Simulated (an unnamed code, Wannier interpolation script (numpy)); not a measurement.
# MnPd: cost and accuracy of the Hall conductivities, part 2 of 2

Aim: repeat the whole chain for MnPd with tighter settings, and see what each step buys.

unnamed code; PBE, plane waves, spinors with spin–orbit coupling; Wannier interpolation.

So far. Step 10 (Interpolation on dense meshes): On the meshes from coarse to fine the spin Hall component z:xy at 100 K reads -16, -4 and 32 (hbar/e) S/cm. The last step changes it by about 114 %, so the sum is not converged.

## Step 11: Trends

```
                              run  Hall conductivity along the spin axis (S/cm)  spin Hall conductivity ((hbar/e) S/cm)  miss along the path near the Fermi energy, r.m.s. (eV)  core-minutes
 910 eV, SCF 6×6×5, Wannier 4×4×3                                          -244                                      26                                                  0.0258           6.2
1040 eV, SCF 7×7×6, Wannier 5×5×4                                          -350                                      22                                                  0.0171           9.1
1310 eV, SCF 9×9×8, Wannier 6×6×5                                          -337                                      32                                                 0.00531            17
```

The runs together. Table of anomalous Hall conductivity by shift of the Fermi energy, zero at the neutral filling:

```
shift of the Fermi energy (eV)  910 eV, SCF 6×6×5, Wannier 4×4×3 (S/cm)  1040 eV, SCF 7×7×6, Wannier 5×5×4 (S/cm)  1310 eV, SCF 9×9×8, Wannier 6×6×5 (S/cm)
                         -1.50                                     -860                                     -1094                                     -1331
                         -1.40                                    -1418                                     -1940                                     -2170
                         -1.30                                    -2924                                     -3459                                     -3494
                         -1.20                                    -2765                                     -2324                                     -2342
                         -1.10                                    -1872                                     -1582                                     -1552
                         -1.00                                    -1290                                     -1408                                     -1369
                         -0.90                                    -1349                                     -1333                                     -1250
                         -0.80                                    -1043                                      -278                                      -465
                         -0.65                                     -270                                      -242                                      -171
                         -0.55                                     -421                                      -256                                      -229
                         -0.45                                     -314                                      -282                                      -280
                         -0.35                                     -311                                      -378                                      -344
                         -0.25                                     -258                                      -310                                      -344
                         -0.15                                    -41.4                                      -339                                      -389
                         -0.05                                     -378                                      -323                                      -342
                          0.00                                     -244                                      -350                                      -337
                          0.05                                     -292                                      -366                                      -190
                          0.15                                     -306                                      -320                                      -306
                          0.25                                     -147                                      -354                                     -49.3
                          0.35                                     -394                                      -408                                      -369
                          0.45                                     -354                                      -341                                      -421
                          0.55                                     -941                                      -440                                      -385
                          0.65                                     -486                                      -403                                      -479
                          0.80                                      540                                       274                                      70.6
                          0.90                                      -52                                       401                                       195
                          1.00                                    -1110                                      -207                                      -795
                          1.10                                     -748                                      -642                                      -604
                          1.20                                    -74.9                                      -206                                      -240
                          1.30                                     -204                                      -249                                     -10.5
                          1.40                                     -157                                      -166                                      -140
                          1.50                                     -544                                      -383                                      -197
```

## Step 12: Outcome

* Hall conductivity along the spin axis, 910 eV, SCF 6×6×5, Wannier 4×4×3: -244 S/cm, in doubt
* Hall conductivity along the spin axis, 1040 eV, SCF 7×7×6, Wannier 5×5×4: -350 S/cm, in doubt
* Hall conductivity along the spin axis, 1310 eV, SCF 9×9×8, Wannier 6×6×5: -337 S/cm, in doubt

What this shows: From the first to the last of the runs compared the Hall conductivity along the spin axis goes from -244 to -337 S/cm, at 2.7 times the cost; the last two runs differ by about 13, less than the last mesh step of their own sums (49), so at the Fermi energy no effect of these settings is shown. In doubt for 910 eV, SCF 6×6×5, Wannier 4×4×3: the Hall value (not converged in the mesh; on the coarsest mesh the averaging over the point group removed a part that isn't small against it) and the spin Hall value (not converged in the mesh; on the coarsest mesh the averaging over the point group removed a part that isn't small against it). In doubt for 1040 eV, SCF 7×7×6, Wannier 5×5×4: the Hall value (on the coarsest mesh the averaging over the point group removed a part that isn't small against it) and the spin Hall value (on the coarsest mesh the averaging over the point group removed a part that isn't small against it). In doubt for 1310 eV, SCF 9×9×8, Wannier 6×6×5: the Hall value (not converged in the mesh) and the spin Hall value (not converged in the mesh; on the coarsest mesh the averaging over the point group removed a part that isn't small against it). The key l_leaves_out is set in some of the runs alone, so the orbital Hall values in their logs rest on different operators. The spin Hall value goes 26? → 22? → 32? (? marks a value in doubt). The net moment goes 4.28 → 4.39 → 4.40 μB, and the miss along the path 26 → 17 → 5.3 meV. Only the intrinsic part is computed; wherever there are carriers, scattering adds side-jump and skew parts of either sign. The typed magnetic state was kept; it was not shown to be the lowest, and a real sample may order otherwise.

Wall times in the study that this comes from, which may hold more runs than are used here (PBE, spin-orbit, MnPd, 2 atoms), all on 2 threads of Arm Neoverse V2, shared host:

| program | run | k-mesh | cutoff | wall time |
| --- | --- | --- | --- | --- |
| unnamed code | SCF and Wannier overlaps, from a saved state | 6×6×5 | 910 eV | 92 s |
| Wannier interpolation script | sums over meshes up to 56×56×42 | 4×4×3 | 910 eV | 51 s |
| Wannier interpolation script | sums over meshes up to 55×55×44 | 5×5×4 | 1040 eV | 54 s |
| Wannier interpolation script | sums over meshes up to 54×54×45 | 6×6×5 | 1310 eV | 74 s |

Each time is that of one step. Some steps read the files of earlier runs, which need not all be listed here.

[Logs and program files are shortened in this print: banners, set-up blocks, solver, clock and traceback lines can be left out without a mark of their own.]

[Logs are printed without paths, hosts, clocks, repeated set-up lines and the standing remarks that a program may print on its own settings, such as how far it seeks lower states.]

[Hosts, paths, dates, database ids (printed as entryN), source tags and the programs' standing remarks are cut or masked in the printed files.]

[Where a cell is said to come from a database of computed structures, the database is the Materials Project.]

[Lattice constants of own cells that a recipe calls measured were typed without a cited source.]
